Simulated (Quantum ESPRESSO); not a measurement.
# LiTaO3 (R3c): modes at Γ and the response to a field, part 2 of 3

Aim: the zone-centre modes of LiTaO3 (R3c).

Quantum ESPRESSO 7.5; DFT LDA, scalar-relativistic, plane waves, PseudoDojo norm-conserving pseudopotentials.

So far. Step 2 (A first look): A gap of 3.8 eV opens on this mesh, so the crystal is taken as an insulator; the start stands at -8.4 GPa. Step 4 (Self-consistent run for the response): The cell stands at -0.036 GPa, close enough for phonons. The relaxed cell has a = 5.059, c = 13.612 Å (conventional setting).

## (5) Linear response at Γ

At q = 0 one unit cell holds all displacements; symmetry groups them into irreducible representations that are solved one by one. The response to a field gives ε∞ and the Born charges, which polar modes need.

The input, ph.in:

```
phonons
 &inputph
    prefix='x',
    outdir='./tmp',
    fildyn='g.dyn',
    tr2_ph=1.0d-18,
    epsil=.true.,
 /
0.000000000000 0.000000000000 0.000000000000
```

Launch:

```sh
> OMP_NUM_THREADS=1 mpirun -n 4 ph.x -nk 4 -in ph.in > ph.out
```

Log:

```text
[banners, grids, parts of the stress and lines that vanish by symmetry left out]
[banner, memory and clock lines left out]
Program PHONON v.7.5

[...]
Exchange-correlation= PW
                           (   1   4   0   0   0   0   0)
[...]
kinetic-energy cut-off    =      84.0000  Ry
     charge density cut-off    =     336.0000  Ry
     convergence threshold     =      1.0E-18
[...]
Exchange-correlation= PW
                           (   1   4   0   0   0   0   0)
[...]
q = (   0.0000000   0.0000000   0.0000000 )
      7 Sym.Ops. (with q -> -q+G )
     G cutoff =  885.0546  (  70683 G-vectors)     FFT grid: ( 60, 60, 60)
     number of k points=     6
[...]
Mode symmetry, C_3v (3m)   point group:
[...]
Dielectric constant
[...]
End of electric fields calculation
          Dielectric constant in cartesian axis
          (       5.046933481      -0.000000000      -0.000000000 )
          (       0.000000000       5.046933479       0.000000000 )
          (       0.000000000       0.000000000       5.311783321 )
          Effective charges (d Force / dE) in cartesian axis without acoustic sum rule applied (asr)
           atom    1  Li    Mean Z*:        1.10684
      Ex  (        1.14835       -0.16776        0.00000 )
      Ey  (        0.16776        1.14835       -0.00000 )
      Ez  (       -0.00000        0.00000        1.02381 )
           atom    2  Li    Mean Z*:        1.10684
      Ex  (        1.14835        0.16776        0.00000 )
      Ey  (       -0.16776        1.14835       -0.00000 )
      Ez  (        0.00000       -0.00000        1.02381 )
           atom    3  Ta    Mean Z*:        7.31571
      Ex  (        7.26236        1.52491        0.00000 )
      Ey  (       -1.52491        7.26236        0.00000 )
      Ez  (        0.00000       -0.00000        7.42241 )
           atom    4  Ta    Mean Z*:        7.31571
      Ex  (        7.26236       -1.52491        0.00000 )
      Ey  (        1.52491        7.26236        0.00000 )
      Ez  (       -0.00000       -0.00000        7.42241 )
           atom    5  O     Mean Z*:       -2.81778
      Ex  (       -1.69022        0.16210        0.10520 )
      Ey  (        0.18468       -3.92352       -1.83483 )
      Ez  (        0.16443       -1.85754       -2.83960 )
           atom    6  O     Mean Z*:       -2.81778
      Ex  (       -3.21503       -1.06504        1.53641 )
      Ey  (       -1.04245       -2.39870        1.00852 )
      Ez  (        1.52646        1.07117       -2.83960 )
           atom    7  O     Mean Z*:       -2.81778
      Ex  (       -3.51536        0.86906       -1.64161 )
      Ey  (        0.89164       -2.09838        0.82631 )
      Ez  (       -1.69089        0.78637       -2.83960 )
           atom    8  O     Mean Z*:       -2.81778
      Ex  (       -3.51536       -0.86906        1.64161 )
      Ey  (       -0.89164       -2.09838        0.82631 )
      Ez  (        1.69089        0.78637       -2.83960 )
           atom    9  O     Mean Z*:       -2.81778
      Ex  (       -1.69022       -0.16210       -0.10520 )
      Ey  (       -0.18468       -3.92352       -1.83483 )
      Ez  (       -0.16443       -1.85754       -2.83960 )
           atom   10  O     Mean Z*:       -2.81778
      Ex  (       -3.21503        1.06504       -1.53641 )
      Ey  (        1.04245       -2.39870        1.00852 )
      Ez  (       -1.52646        1.07117       -2.83960 )
          Effective charges Sum: Mean:       -0.06159
[...]
Effective charges (d Force / dE) in cartesian axis with asr applied:
           atom    1  Li    Mean Z*:        1.11300
[...]
atom    2  Li    Mean Z*:        1.11300
[...]
atom    3  Ta    Mean Z*:        7.32187
[...]
atom    4  Ta    Mean Z*:        7.32187
[...]
atom    5  O     Mean Z*:       -2.81162
[...]
atom    6  O     Mean Z*:       -2.81162
[...]
atom    7  O     Mean Z*:       -2.81162
[...]
atom    8  O     Mean Z*:       -2.81162
[...]
atom    9  O     Mean Z*:       -2.81162
[...]
atom   10  O     Mean Z*:       -2.81162
[...]
Representation #   1 mode #   1
[...]
End of self-consistent calculation
     Convergence has been achieved
     Representation #   2 mode #   2
[...]
End of self-consistent calculation
     Convergence has been achieved
     Representation #   3 mode #   3
[...]
End of self-consistent calculation
     Convergence has been achieved
     Representation #   4 mode #   4
[...]
End of self-consistent calculation
     Convergence has been achieved
[...]
Convergence has been achieved
[...]
Convergence has been achieved
[...]
Convergence has been achieved
[...]
Convergence has been achieved
     Representation #   9 mode #   9
[...]
Convergence has been achieved
     Representation #  10 mode #  10
[...]
Convergence has been achieved
     Representation #  11 modes #  11  12
[...]
Convergence has been achieved
     Representation #  12 modes #  13  14
[...]
Convergence has been achieved
     Representation #  13 modes #  15  16
[...]
Convergence has been achieved
     Representation #  14 modes #  17  18
[...]
Convergence has been achieved
[...]
Convergence has been achieved
[...]
Convergence has been achieved
[...]
Convergence has been achieved
[...]
Convergence has been achieved
     Representation #  19 modes #  27  28
[...]
End of self-consistent calculation
     Convergence has been achieved
     Representation #  20 modes #  29  30
[...]
End of self-consistent calculation
     Convergence has been achieved
[...]
Dielectric constant in cartesian axis
          (       5.046933481      -0.000000000      -0.000000000 )
          (       0.000000000       5.046933479       0.000000000 )
          (       0.000000000       0.000000000       5.311783321 )
          Effective charges (d Force / dE) in cartesian axis without acoustic sum rule applied (asr)
           atom    1  Li    Mean Z*:        1.10684
      Ex  (        1.14835       -0.16776        0.00000 )
      Ey  (        0.16776        1.14835       -0.00000 )
      Ez  (       -0.00000        0.00000        1.02381 )
           atom    2  Li    Mean Z*:        1.10684
      Ex  (        1.14835        0.16776        0.00000 )
      Ey  (       -0.16776        1.14835       -0.00000 )
      Ez  (        0.00000       -0.00000        1.02381 )
           atom    3  Ta    Mean Z*:        7.31571
      Ex  (        7.26236        1.52491        0.00000 )
      Ey  (       -1.52491        7.26236        0.00000 )
      Ez  (        0.00000       -0.00000        7.42241 )
           atom    4  Ta    Mean Z*:        7.31571
      Ex  (        7.26236       -1.52491        0.00000 )
      Ey  (        1.52491        7.26236        0.00000 )
      Ez  (       -0.00000       -0.00000        7.42241 )
           atom    5  O     Mean Z*:       -2.81778
      Ex  (       -1.69022        0.16210        0.10520 )
      Ey  (        0.18468       -3.92352       -1.83483 )
      Ez  (        0.16443       -1.85754       -2.83960 )
           atom    6  O     Mean Z*:       -2.81778
      Ex  (       -3.21503       -1.06504        1.53641 )
      Ey  (       -1.04245       -2.39870        1.00852 )
      Ez  (        1.52646        1.07117       -2.83960 )
           atom    7  O     Mean Z*:       -2.81778
      Ex  (       -3.51536        0.86906       -1.64161 )
      Ey  (        0.89164       -2.09838        0.82631 )
      Ez  (       -1.69089        0.78637       -2.83960 )
           atom    8  O     Mean Z*:       -2.81778
      Ex  (       -3.51536       -0.86906        1.64161 )
      Ey  (       -0.89164       -2.09838        0.82631 )
      Ez  (        1.69089        0.78637       -2.83960 )
           atom    9  O     Mean Z*:       -2.81778
      Ex  (       -1.69022       -0.16210       -0.10520 )
      Ey  (       -0.18468       -3.92352       -1.83483 )
      Ez  (       -0.16443       -1.85754       -2.83960 )
           atom   10  O     Mean Z*:       -2.81778
      Ex  (       -3.21503        1.06504       -1.53641 )
      Ey  (        1.04245       -2.39870        1.00852 )
      Ez  (       -1.52646        1.07117       -2.83960 )
          Effective charges Sum: Mean:       -0.06159
[...]
Effective charges (d Force / dE) in cartesian axis with asr applied:
           atom    1  Li    Mean Z*:        1.11300
[...]
atom    2  Li    Mean Z*:        1.11300
[...]
atom    3  Ta    Mean Z*:        7.32187
[...]
atom    4  Ta    Mean Z*:        7.32187
[...]
atom    5  O     Mean Z*:       -2.81162
[...]
atom    6  O     Mean Z*:       -2.81162
[...]
atom    7  O     Mean Z*:       -2.81162
[...]
atom    8  O     Mean Z*:       -2.81162
[...]
atom    9  O     Mean Z*:       -2.81162
[...]
atom   10  O     Mean Z*:       -2.81162
[...]
q = (    0.000000000   0.000000000   0.000000000 )
[...]
freq (    1) =      -0.015058 [THz] =      -0.502295 [cm-1]
     freq (    2) =       0.022873 [THz] =       0.762966 [cm-1]
     freq (    3) =       0.022873 [THz] =       0.762966 [cm-1]
     freq (    4) =       4.311133 [THz] =     143.803908 [cm-1]
     freq (    5) =       4.311133 [THz] =     143.803908 [cm-1]
     freq (    6) =       5.385988 [THz] =     179.657209 [cm-1]
     freq (    7) =       5.825919 [THz] =     194.331737 [cm-1]
     freq (    8) =       5.825919 [THz] =     194.331737 [cm-1]
     freq (    9) =       6.481930 [THz] =     216.213920 [cm-1]
     freq (   10) =       7.613431 [THz] =     253.956724 [cm-1]
     freq (   11) =       7.613431 [THz] =     253.956724 [cm-1]
     freq (   12) =       8.201806 [THz] =     273.582796 [cm-1]
     freq (   13) =       8.743416 [THz] =     291.648954 [cm-1]
     freq (   14) =       9.741114 [THz] =     324.928588 [cm-1]
[...]
freq (   23) =      13.875550 [THz] =     462.838535 [cm-1]
     freq (   24) =      13.875550 [THz] =     462.838535 [cm-1]
     freq (   25) =      17.905090 [THz] =     597.249513 [cm-1]
     freq (   26) =      17.905090 [THz] =     597.249513 [cm-1]
     freq (   27) =      17.938150 [THz] =     598.352283 [cm-1]
     freq (   28) =      20.555403 [THz] =     685.654430 [cm-1]
     freq (   29) =      20.555403 [THz] =     685.654431 [cm-1]
     freq (   30) =      27.776228 [THz] =     926.515226 [cm-1]
[...]
Mode symmetry, C_3v (3m)   point group:
     freq (   1-   1) =         -0.5  [cm-1]   --> A_1  L_1        I+R
     freq (   2-   3) =          0.8  [cm-1]   --> E    L_3        I+R
     freq (   4-   5) =        143.8  [cm-1]   --> E    L_3        I+R
     freq (   6-   6) =        179.7  [cm-1]   --> A_2  L_2
     freq (   7-   8) =        194.3  [cm-1]   --> E    L_3        I+R
     freq (   9-   9) =        216.2  [cm-1]   --> A_1  L_1        I+R
     freq (  10-  11) =        254.0  [cm-1]   --> E    L_3        I+R
     freq (  12-  12) =        273.6  [cm-1]   --> A_1  L_1        I+R
     freq (  13-  13) =        291.6  [cm-1]   --> A_2  L_2
     freq (  14-  15) =        324.9  [cm-1]   --> E    L_3        I+R
     freq (  16-  16) =        381.8  [cm-1]   --> A_1  L_1        I+R
     freq (  17-  18) =        386.9  [cm-1]   --> E    L_3        I+R
     freq (  19-  19) =        397.9  [cm-1]   --> A_2  L_2
     freq (  20-  21) =        399.6  [cm-1]   --> E    L_3        I+R
     freq (  22-  22) =        454.1  [cm-1]   --> A_2  L_2
     freq (  23-  24) =        462.8  [cm-1]   --> E    L_3        I+R
     freq (  25-  26) =        597.2  [cm-1]   --> E    L_3        I+R
     freq (  27-  27) =        598.4  [cm-1]   --> A_1  L_1        I+R
     freq (  28-  29) =        685.7  [cm-1]   --> E    L_3        I+R
     freq (  30-  30) =        926.5  [cm-1]   --> A_2  L_2
```

Run time: 44 min. Hardware: 4 MPI ranks of Arm Neoverse V1, shared host; 2.9 h of CPU time.

This step gave:

```yaml
miss_of_the_charge_sum_rule: 0.1452 e
largest_acoustic_frequency_at_the_zone_centre_before_the_sum_rule: 0.76 cm⁻¹
highest_optical_zone_centre_mode_no_lo_to_term: 926.5 cm⁻¹
lowest_optical_zone_centre_mode: 143.8 cm⁻¹
mean_high_frequency_dielectric_constant: 5.135
largest_born_charge_in_size_third_of_the_trace: 7.316 e
```

Born charge (rows field, columns displacement), before the sum rule (e), principal values of the symmetric part by kind of site:

```csv
atom,atoms with these values,low,middle,high,mean
Li1,2,1.02,1.15,1.15,1.11
Ta3,2,7.26,7.26,7.42,7.32
O5,6,-5.32,-1.68,-1.46,-2.82
```

In full for O5:

```
-1.69  0.16  0.11
 0.18 -3.92 -1.83
 0.16 -1.86 -2.84
```

High-frequency dielectric tensor:

```
5.05 0.00 0.00
0.00 5.05 0.00
0.00 0.00 5.31
```

The acoustic modes at Γ come out as far as 0.8 cm⁻¹ from zero, where they should vanish, a small numerical error; the Born charges miss their sum rule by 0.15 e, too much: mesh or cutoff is short for the field response.

## (6) Modes with the sum rule

A rigid shift of the crystal must cost nothing, but grids and finite bases break this; the acoustic sum rule is imposed before the matrix is diagonalised again. With Born charges the intensities follow, and the static dielectric tensor.

The input, dynmat.in:

```
 &input
    fildyn='g.dyn',
    asr='crystal',
    fileig='dynmat.eig',
    lperm=.true.,
 /
```

Launch:

```sh
> dynmat.x -in dynmat.in > dynmat.out
```

Log:

```text
[banners, grids, parts of the stress and lines that vanish by symmetry left out]
[banner, memory and clock lines left out]
Program DYNMAT v.7.5

     Reading Dynamical Matrix from file g.dyn
     ...Force constants read
     ...epsilon and Z* read
     Acoustic Sum Rule: || Z*(ASR) - Z*(orig)|| =    4.675348E-02
     Acoustic Sum Rule: ||dyn(ASR) - dyn(orig)||=    1.953791E-05
     A direction for q was not specified:TO-LO splitting will be absent

     Polarizability (A^3 units)
     multiply by 0.420450 for Clausius-Mossotti correction
        32.393125    0.000000    0.000000
        -0.000000   32.393125    0.000000
        -0.000000    0.000000   34.513079

     IR activities are in (D/A)^2/amu units

# mode   [cm-1]    [THz]      IR
    1     -0.00   -0.0000    0.0000
    2     -0.00   -0.0000    0.0000
    3      0.00    0.0000    0.0000
    4    143.80    4.3111   21.1819
    5    143.80    4.3111   21.1819
    6    179.66    5.3860    0.0000
    7    194.33    5.8259    0.2275
    8    194.33    5.8259    0.2275
    9    216.22    6.4820   57.6956
   10    253.96    7.6134   12.4784
   11    253.96    7.6134   12.4784
   12    273.58    8.2018    0.6775
   13    291.65    8.7434    0.0000
   14    324.93    9.7411   13.0821
[...]
24    462.84   13.8755    0.7761
   25    597.25   17.9051   48.2744
   26    597.25   17.9051   48.2744
   27    598.35   17.9381   60.5696
   28    685.65   20.5554    0.2128
   29    685.65   20.5554    0.2128
   30    926.52   27.7762    0.0000

Electronic dielectric permittivity tensor (relative, adimensional)
         5.046933    0.000000    0.000000
        -0.000000    5.046933    0.000000
        -0.000000    0.000000    5.311783

 ... with zone-center polar mode contributions
        39.474605   -0.000000   -0.000000
        -0.000000   39.474602   -0.000001
        -0.000000   -0.000001   35.473522

[end of the log left out, with the tail of the file of modes that dynmat.x writes under the same name]
```

The job ended after 0.48 s (1 thread).

Read from the output:

```yaml
mean_static_dielectric_constant: 38.14
```

Unit eigenvectors of the mass-weighted matrix after the sum rule; no LO-TO term. The modes at Γ (shares of kinetic energy by element, %):

```csv
mode,frequency (cm⁻¹),Li %,Ta %,O %
1,0.0,3,77,20
2,0.0,3,77,20
3,0.0,3,77,20
4,143.8,1,55,44
5,143.8,1,55,44
6,179.7,27,64,9
7,194.3,9,24,67
8,194.3,9,24,67
9,216.2,2,17,81
10,254.0,2,4,94
11,254.0,2,4,94
12,273.6,94,5,1
13,291.6,54,13,34
14,324.9,23,29,47
15,324.9,23,29,47
16,381.8,0,0,100
17,386.9,72,3,25
18,386.9,72,3,25
19,397.9,4,20,75
20,399.6,89,3,8
21,399.6,89,3,8
22,454.2,15,2,83
23,462.8,1,0,99
24,462.8,1,0,99
25,597.2,0,1,98
26,597.2,0,1,98
27,598.4,1,1,98
28,685.6,0,3,97
29,685.6,0,3,97
30,926.5,0,0,100
```

Displacements in mode 4 (143.8 cm⁻¹), the largest set to 1:
```
Li1 -0.25 -0.47  0.00
Li2 -0.25  0.47  0.00
Ta3  0.27  0.73  0.00
Ta4  0.27 -0.73  0.00
O5  -1.00  0.68 -0.77
O6  -0.96  0.69 -0.03
O7  -0.97  0.66  0.79
O8  -0.97 -0.66 -0.79
O9  -1.00 -0.68  0.77
O10 -0.96 -0.69  0.03
```

Displacements in mode 19 (397.9 cm⁻¹), the largest set to 1:
```
Li1  0.00  0.00  0.64
Li2  0.00  0.00 -0.64
Ta3  0.00  0.00  0.27
Ta4  0.00  0.00 -0.27
O5   1.00  0.14  0.01
O6  -0.62  0.80  0.01
O7  -0.38 -0.93  0.01
O8  -0.38  0.93 -0.01
O9   1.00 -0.14 -0.01
O10 -0.62 -0.80 -0.01
```

Degenerate modes summed, no LO-TO term. Infrared lines, with heights relative to the strongest:

```csv
position (cm⁻¹),lines merged,"IR intensity, relative"
144,2,44
180,1,0.0
194,2,0.5
216,1,60
254,2,26
274,1,0.7
292,1,0.0
325,2,27
382,1,1.5
387,2,39
398,1,0.0
400,2,3.4
454,1,0.0
463,2,1.6
597,2,100
598,1,63
686,2,0.4
927,1,0.0
```

Static dielectric tensor (ions relaxed, fixed cell):

```
39.47  0.00  0.00
 0.00 39.47  0.00
 0.00  0.00 35.47
```

The rule moves no optical mode by more than 0.1 cm⁻¹.

## (7) Sum rules set otherwise (asr no)

Without the rule the raw error of the acoustic modes shows.

The input, dynmat.in:

```
 &input
    fildyn='g.dyn',
    asr='no',
    fileig='dynmat.eig',
    lperm=.true.,
 /
```

Launch:

```sh
> dynmat.x -in dynmat.in > dynmat.out
```

Log:

```text
[banners, grids, parts of the stress and lines that vanish by symmetry left out]
[banner, memory and clock lines left out]
Program DYNMAT v.7.5

     Reading Dynamical Matrix from file g.dyn
     ...Force constants read
     ...epsilon and Z* read
     A direction for q was not specified:TO-LO splitting will be absent

     Polarizability (A^3 units)
     multiply by 0.420450 for Clausius-Mossotti correction
        32.393125    0.000000    0.000000
        -0.000000   32.393125    0.000000
        -0.000000    0.000000   34.513079

     IR activities are in (D/A)^2/amu units

# mode   [cm-1]    [THz]      IR
    1     -0.50   -0.0151    0.0010
    2      0.76    0.0228    0.0000
    3      0.76    0.0229    0.0000
    4    143.80    4.3111   21.2067
    5    143.80    4.3111   21.2067
    6    179.66    5.3860    0.0000
    7    194.33    5.8259    0.2269
    8    194.33    5.8259    0.2269
    9    216.21    6.4819   58.1189
   10    253.96    7.6134   12.4895
   11    253.96    7.6134   12.4895
   12    273.58    8.2018    0.6169
   13    291.65    8.7434    0.0000
   14    324.93    9.7411   13.1146
[...]
24    462.84   13.8756    0.7753
   25    597.25   17.9051   48.2887
   26    597.25   17.9051   48.2887
   27    598.35   17.9382   60.6657
   28    685.65   20.5554    0.2135
   29    685.65   20.5554    0.2135
   30    926.52   27.7762    0.0000

Electronic dielectric permittivity tensor (relative, adimensional)
         5.046933    0.000000    0.000000
        -0.000000    5.046933    0.000000
        -0.000000    0.000000    5.311783

 ... with zone-center polar mode contributions
        39.506631   -0.000000   -0.000000
        -0.000000   39.506634   -0.000001
        -0.000000   -0.000001   35.654377

  )
[end of the log left out, with the tail of the file of modes that dynmat.x writes under the same name]
```

Wall time 0.46 s (1 thread).

Numbers from this step:

| Quantity | Value |
| --- | --- |
| mean static dielectric constant | 38.22 |

Zone-centre frequencies as printed; negative means imaginary. Modes:

```csv
mode,frequency (cm⁻¹)
1,-0.5
2,0.76
3,0.76
4,143.8
5,143.8
6,179.7
7,194.3
8,194.3
9,216.2
10,254
11,254
12,273.6
13,291.6
14,324.9
15,324.9
16,381.8
17,386.9
18,386.9
19,397.9
20,399.6
21,399.6
22,454.1
23,462.8
24,462.8
25,597.2
26,597.2
27,598.4
28,685.6
29,685.6
30,926.5
```

Against the first rule no mode moves by more than 0.8 cm⁻¹.

(Continued in part 3 of 3.)

[Host names and launcher messages were left out of these logs when they were recorded.]

[Logs are printed without paths, hosts, clocks, repeated set-up lines and the standing remarks that a program may print on its own settings, such as how far it seeks lower states.]

[Hosts, paths, dates, database ids (printed as entryN), source tags and the programs' standing remarks are cut or masked in the printed files.]
